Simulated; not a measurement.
# Calculated records

**Structural relaxation of a frame of liquid HfO2 from 3173 K (135 atoms)**

The cell holds 135 atoms: 45 Hf and 90 O. Cell: a = 11.839 Å, b = 12.094 Å, c = 11.715 Å, α = 92.4°, β = 89.5°, γ = 89.7°. 135 atoms (45 Zr, 90 O) placed at random at 4.77 g/cm^3, melted at 4500 K for 20 ps at fixed volume with the Morse and Coulomb pair potential with partial charges (Pedone, Malavasi, Menziani, Cormack and Segre, J. Phys. Chem. B 110, 11780 (2006)). Snapshot at the end of a hold of 20 ps at 3173 K and fixed volume. Then Zr was replaced by Hf (the potential has no terms for the new elements, so the cell is a start for a DFT relaxation). The density is a measured one.; then relaxed.

- method: Kohn-Sham DFT, r2SCAN, PAW (set soft_2), plane waves
- program: unnamed code
- settings of one run: cutoff 500 eV, 1×1×1 k-mesh, Fermi-Dirac occupations, smearing width 0.273 eV, threads 8, repeats 1×1×1
- cost: 3 runs, 38 min in all on 8 threads of Arm Neoverse V2, shared host (the runs of this entry)
- notes: One k-point samples the zone, so gaps and level spacings can miss the band edges. Between filled and empty levels lie 4.44 eV (at Γ alone); a semilocal functional tends to put such gaps too low. In a disordered cell it changes from sample to sample and from frame to frame. Only the Γ point is sampled, in a cell whose shortest periodic width is 12 Å. The levels lack spin–orbit coupling, which is large for the heavy elements here.
- energy change in the relaxation: -470 meV/atom
- r.m.s. displacement: 0.551 Å
- largest displacement: 1.551 Å
- free energy per atom: -5625.2738 eV/atom
- pressure: -0.02963 GPa
- r.m.s. force component: 0.00382 eV/Å
- spacing of highest filled and lowest empty level: 4.437 eV
- wall time of the 3 DFT runs: 38 min

Relaxation lowers the energy by 470 meV/atom and moves atoms by 0.55 Å r.m.s.; the r.m.s. force component goes from 1.8 to 0.0038 eV/Å, the pressure goes from -13 to -0.030 GPa, and the gap from 1.48 to 4.44 eV. Displacements are taken in the final cell, so they leave out its strain. By the final cutoffs 15 of 276 bonded pairs parted and 26 joined. The cell shrank by 13.1 % in volume.

[Hosts, paths, dates, database ids (printed as entryN), source tags and the programs' standing remarks are cut or masked in the printed files.]
